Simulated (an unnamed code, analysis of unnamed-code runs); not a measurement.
# Where V_O (site 1) puts its levels in the gap of TaAlO4 (C2/m)

Charge states of V_O (site 1) in TaAlO4 (C2/m), set against the band edges. Model: a cell of 144 host atoms with 1 O taken out.

Method: place-levels on LDA runs: charge-transition levels and formation energies with image-charge correction and potential alignment at the atomic sites, in the unnamed code.

## Step 1: The structure

The cell holds 143 atoms: 24 Ta, 24 Al and 95 O. Its edges and angles: a = 11.250 Å, b = 12.622 Å, c = 12.806 Å, α = 106.9°, β = 90.0°, γ = 107.3°. It derives from TaAlO4 (space group C2/m). Nearest the centre at fractional (0.314, 0.442, 0.567): Al15 at 1.83 Å, Ta85 at 1.88 Å, Ta1 at 2.24 Å, O79 at 2.52 Å, O12 at 2.56 Å, O21 at 2.66 Å, O5 at 2.80 Å, O52 at 2.80 Å.

Screening for the image-charge correction: ε∞ = principal values (3.66, 3.99, 4.06), ε0 = principal values (8.91, 10.89, 13.23), computed on the host (DFPT, PBEsol, on the LDA cell), and a cell off the functional's own equilibrium shifts the ionic part.

The cell's shortest repeat is 11.2 Å.

## Step 2: The runs of each charge state

A transition level is the Fermi level at which two charge states cost the same, so each charge needs its own total energy, at its own relaxed structure.

Each atom starts 0.08 Å or so off its site in a random direction. Forces are taken at the zone centre alone. The cell holds 1 electron fewer than the neutral one, with a uniform background that keeps it neutral on the whole. The electron count is odd, so at least one spin is unpaired; this run locks the moment at 1 μB.

The sampling was tested on the host first: at the k-points planned (1x1x1 Gamma-centred) its energy lies -0.001 eV an atom from the dense-mesh value, under the bound of 0.02 eV set for this test; that bounds the host's error, not the defect's.

One of the inputs; charge, spin and start change from state to state.

File qp1_M1.relax_smeared/input.yaml:

```yaml
crystal:
  lattice:
    - [0.0, -3.74990733, 0.0]
    - [-6.02588643, 1.87495366, -0.0010165]
    - [1.95138911, 0.0, -6.0985647]
  atoms:
    - { symbol: Ta, position: [0.89406286, 0.78812572, 0.76801981] }
    - { symbol: Ta, position: [0.10593714, 0.21187428, 0.23198019] }
    - { symbol: Al, position: [0.79917549, 0.59835097, 0.17903095] }
    - { symbol: Al, position: [0.20082451, 0.40164903, 0.82096905] }
    - { symbol: O, position: [0.35794904, 0.71589809, 0.7980371] }
    - { symbol: O, position: [0.64205096, 0.28410191, 0.2019629] }
    - { symbol: O, position: [0.94218003, 0.88436006, 0.13397968] }
    - { symbol: O, position: [0.05781997, 0.11563994, 0.86602032] }
    - { symbol: O, position: [0.14135849, 0.28271698, 0.52630872] }
    - { symbol: O, position: [0.85864151, 0.71728302, 0.47369128] }
    - { symbol: O, position: [0.26262704, 0.52525409, 0.14216462] }
    - { symbol: O, position: [0.73737296, 0.47474591, 0.85783538] }
  supercell: [3, 2, 2]
  defects: [{ vacancy: 18 }]
total_charge: 1
basis:
  ecutwfc: 420
  xc_grid: 2
hamiltonian:
  xc: lda
kpoints:
  mp_grid: { grid: [1, 1, 1] }
magnetization:
  spin_polarized: true
  initial_magnetization: 1
  spin_locking: { lock_magnetization: hard }
scf:
  occupations: { method: fermi_dirac, width: 0.01 }
  max_iter: 60
output:
  forces: true
  charged_corrections:
    epsilon: [[3.73, 0.0, 0.13], [0.0, 4.06, 0.0], [0.13, 0.0, 3.92]]
    static_epsilon: [[9.93, 0.0, 0.99], [0.0, 13.23, 0.0], [0.99, 0.0, 9.87]]
relax:
  f_tol: 0.01
  max_steps: 80
  random_displacement: { amplitude: 0.08, seed: 7 }
checkpoint:
  write: "../qp1_M1.relax_smeared.run"
  compress: false
  write_wavefunctions: true
  write_every: 100000
```

Command:

```sh
$ dft run input.yaml --threads 4 --pin off --max-ram 15073MiB --backend cpu --events-out ev --progress --plain --runs-dir out
```

The run of this state that the levels use, under LDA:

File qp1_M1.point/input.yaml:

```yaml
crystal:
  checkpoint: "../qp1_M1.relax_smeared.run"
  host: checkpoint
total_charge: 1
basis:
  ecutwfc: 420
  xc_grid: 2
hamiltonian:
  xc: lda
kpoints:
  mp_grid: { grid: [1, 1, 1] }
magnetization:
  spin_polarized: true
  initial_magnetization: 1
  spin_locking: { lock_magnetization: hard }
scf:
  occupations: { method: fermi_dirac, width: 0.01 }
  max_iter: 60
output:
  forces: true
  eigenvalues: true
  charged_corrections:
    epsilon: [[3.73, 0.0, 0.13], [0.0, 4.06, 0.0], [0.13, 0.0, 3.92]]
    static_epsilon: [[9.93, 0.0, 0.99], [0.0, 13.23, 0.0], [0.99, 0.0, 9.87]]
    defect_position: [0.31406, 0.44218, 0.56699]
  eigenstates: { localisation: true }
  populations: true
  efg: {}
  band_densities: [{ bands: [v1, v1] }, { bands: [c1, c1] }]
  write_density: true
  write_potential: true
  volumetric_format: npy
checkpoint:
  write: "../qp1_M1.point.run"
  compress: false
  write_wavefunctions: false
  write_every: 100000
```

Relaxations under LDA at the zone centre alone; times on 4 threads of Arm Neoverse V1, shared host:

| charge | moment (μB) | occupations | outcome | steps | largest displacement against the far atoms (Å) | time |
| --- | --- | --- | --- | --- | --- | --- |
| +1 | 1 | fermi-dirac | converged | 7 | 0.16 | 6.4 min |
| 0 | 0 | fermi-dirac | converged | 8 | 0.14 | 3.4 min |

Single points under LDA at the zone centre alone; times on 4 threads of Arm Neoverse V1, shared host:

| charge | moment (μB) | occupations | outcome | time |
| --- | --- | --- | --- | --- |
| +1 | 1 | fermi-dirac | converged | 2.5 min |
| 0 | 0 | fermi-dirac | converged | 54 s |

Distances (Å) from the ideal centre to the nearest atoms after relaxation with LDA:

| charge | moment (μB) | 1. | 2. | 3. | 4. | 5. | 6. |
| --- | --- | --- | --- | --- | --- | --- | --- |
| 0 | 0 | Al 1.72 | Ta 1.83 | Ta 2.23 | O 2.50 | O 2.50 | O 2.61 |
| +1 | 1 | Ta 1.97 | Al 1.99 | Ta 2.30 | O 2.45 | O 2.45 | O 2.53 |

## Step 3: Placing the levels, LDA

A charged cell interacts with its images and the background, and its potential has another zero than the host's. place-levels removes the first by a point-charge model, screened by the static dielectric constant since the ions have relaxed around the charge, and the second by comparing potentials at atoms far from the defect.

The host is a run of the defect-free crystal in the same cutoffs, grids and k-points, so that basis and sampling errors cancel in part in the differences. Its band edges come from a run of the primitive cell that searches the zone for them. The host is run in a cell of 36 atoms on a matching mesh. Chemical potentials are energies per atom of O (O2 molecule), run with the same functional and cutoff.

File levels.point.yaml:

```yaml
host:
  run: host.point.run
  levels_from: { run: edges.point.run }
states: [qp1_M1.point.run, q0.point.run]
geometry_from:
  qp1_M1.point.run: qp1_M1.relax_smeared.run
  q0.point.run: q0.relax_smeared.run
  host.point.run: host.relax.run
chemical_potentials:
  O:
    energy: -552.351713
    dataset: "<sha256 of the dataset>"
epsilon:
  - [3.73, 0.0, 0.13]
  - [0.0, 4.06, 0.0]
  - [0.13, 0.0, 3.92]
static_epsilon:
  - [9.93, 0.0, 0.99]
  - [0.0, 13.23, 0.0]
  - [0.99, 0.0, 9.87]
vertical:
  - { from: qp1_M1.point.run, to: qp1_M1.point_neutral.run }
```

Command:

```sh
$ dft place-levels levels.point.yaml -- --threads 4 --pin off --max-ram 15073MiB
```

Numbers of over 12 decimals in the logs are rounded to 6 here.

Log:

```text
[... repeated set-up lines and file paths are left out, and long positions are rounded to six places ...]
(+1/0) 2.588 eV above the valence edge, 1.518 eV under the conduction edge
formation energy of charge +1: +4.302 eV with the Fermi level at the valence edge
formation energy of charge 0: +6.890 eV with the Fermi level at the valence edge
vertical +1 to 0: no energy, since no alignment is typed
  the change from vertical[0].from (qp1_M1.point.run) to vertical[0].to (qp1_M1.point_neutral.run): by its potential at epsilon [[3.73, 0, 0.13], [0, 4.06, 0], [0.13, 0, 3.92]] it stands at 0.333 0.493 0.562, with an rms radius of about 2.0 Å (0.4 1.5 1.3 Å [...]
  edges by lda of host.levels_from (edges.point.run), its mesh sampled to repeats of 30.00 Å (the valence edge +0.072 eV and the conduction edge -0.003 eV from those of the host's own run), gap 4.106 eV; the host is sampled to repeats of 11.25 Å
  the defect's cells are sampled to repeats of 11.25 Å, like sampling
  charge +1: -297639.9751 eV with its correction of +0.103 eV, at epsilon [[9.93, 0, 0.99], [0, 13.23, 0], [0.99, 0, 9.87]], aligned at sites: -0.0539 eV, mean over 79 atomic sites at or beyond 5.62 Å from the host's site at [0.3141, 0.4422, 0.5670] by the [...]
  charge 0: +0.000 eV for its dipole among its images, +0.000 omitted
  of states[0] (qp1_M1.point.run): its only k-point is the zone centre, where a defect's energies can be off by tenths of an eV or more: see "From the zone centre to a mesh" in the quickstart; stability_check_not_made
  of states[1] (q0.point.run): its only k-point is the zone centre, where a defect's energies can be off by tenths of an eV or more: see "From the zone centre to a mesh" in the quickstart
  of vertical[0].from (qp1_M1.point.run): its only k-point is the zone centre, where a defect's energies can be off by tenths of an eV or more: see "From the zone centre to a mesh" in the quickstart; stability_check_not_made
  of vertical[0].to (qp1_M1.point_neutral.run): its only k-point is the zone centre, where a defect's energies can be off by tenths of an eV or more: see "From the zone centre to a mesh" in the quickstart
```

It took 0.37 s on 4 threads of Arm Neoverse V1, shared host.

Levels between the charges placed, in eV above the valence top:

|  | gap (eV) | (+1/0) |
| --- | --- | --- |
| LDA | 4.11 | 2.59 |

Corrections by state:

| charge | moment (μB) | image terms and alignment (eV) | band filling (eV) | ε used | over the lowest of its charge, as the program ranks them, band filling apart (eV) |
| --- | --- | --- | --- | --- | --- |
| +1 | 1.0 | 0.103 | - | principal values (8.91, 10.89, 13.23) | 0.000 |
| 0 | 0.0 | 0.000 | - | - | 0.000 |

The charged structures listed were also run neutral, and place-levels reads from each pair, by the potential or the spins, how wide the charge is by which they differ; that can be the carrier of either run.

| charge | rms radius (Å) | spread where it is widest against the cell (Å) | wide from (Å) | reading |
| --- | --- | --- | --- | --- |
| +1 | 2.0 | 1.46 | 1.99 | narrow |

The neutral runs of these pairs need not share the spin of the lowest neutral state, and very wide values only mean spread over the cell.

From the program's caveats on the states, each cut to its opening words:

- charge +1 (1 μB), 0: its only k-point is the zone centre, where a defect's energies can be off by tenths of an eV or more
- charge +1 (1 μB): flagged: stability check not made

Chemical potentials of the elements' reference phases, run alike. Formation energy by charge state (elemental references; gap 4.11 eV):

| charge | at valence top (eV) | at conduction bottom (eV) | correction included (eV) |
| --- | --- | --- | --- |
| +1 | 4.30 | 8.41 | 0.10 |
| 0 | 6.89 | 6.89 | 0.00 |

| Fermi level (eV) | lowest formation energy (eV) |
| --- | --- |
| 0.00 | 4.30 |
| 0.37 | 4.67 |
| 0.75 | 5.05 |
| 1.12 | 5.42 |
| 1.49 | 5.79 |
| 1.86 | 6.17 |
| 2.24 | 6.54 |
| 2.61 | 6.89 |
| 2.99 | 6.89 |
| 3.36 | 6.89 |
| 3.73 | 6.89 |
| 4.11 | 6.89 |

## Step 4: Outcome

```yaml
gap_of_the_host: 4.11 eV (LDA)
level_plus_1_over_0: 2.59 eV above the valence top
lowest_of_the_charges_placed_just_above_the_valence_top_0p02_ev: +1
lowest_of_the_charges_placed_just_below_the_conduction_bottom_0p02_ev: 0
lowest_formation_energy_at_mid_gap_of_the_charges_run_elemental_references: 6.35 eV
```

**Reading.** Of the charges placed (0 and +1), the lowest changes at 2.59 eV (+1/0) above the valence top, in a gap of 4.11 eV. Charges above +1 and below 0 were not placed, so these runs say nothing of levels that involve them. States placed: +1 at 1 μB; 0 at 0 μB. Other spin states or structures, where not listed, weren't placed. What this leaves open: sampling at the zone centre alone can move energies of charged and open-shell states by tenths of an eV or more in cells of this size; LDA makes the gap too small and tends to spread out bound carriers; where a gas molecule sets a chemical potential or the host's formation energy, its binding is uncorrected; spin–orbit coupling, which can matter with heavy atoms, is left out.

[Logs are printed without paths, hosts, clocks, repeated set-up lines and the standing remarks that a program may print on its own settings, such as how far it seeks lower states.]

[Hosts, paths, dates, database ids (printed as entryN), source tags and the programs' standing remarks are cut or masked in the printed files.]

[Where a table of states has a column of steps, it counts the stored structures, which are thinned; the runs took as many ionic steps or more.]

[A defect's name tells the site on which it was built; relaxed atoms can leave that site.]

[For some hosts the program warned that the k-mesh of the response run may be too coarse for force constants and the static dielectric constant; such warnings are not shown here.]
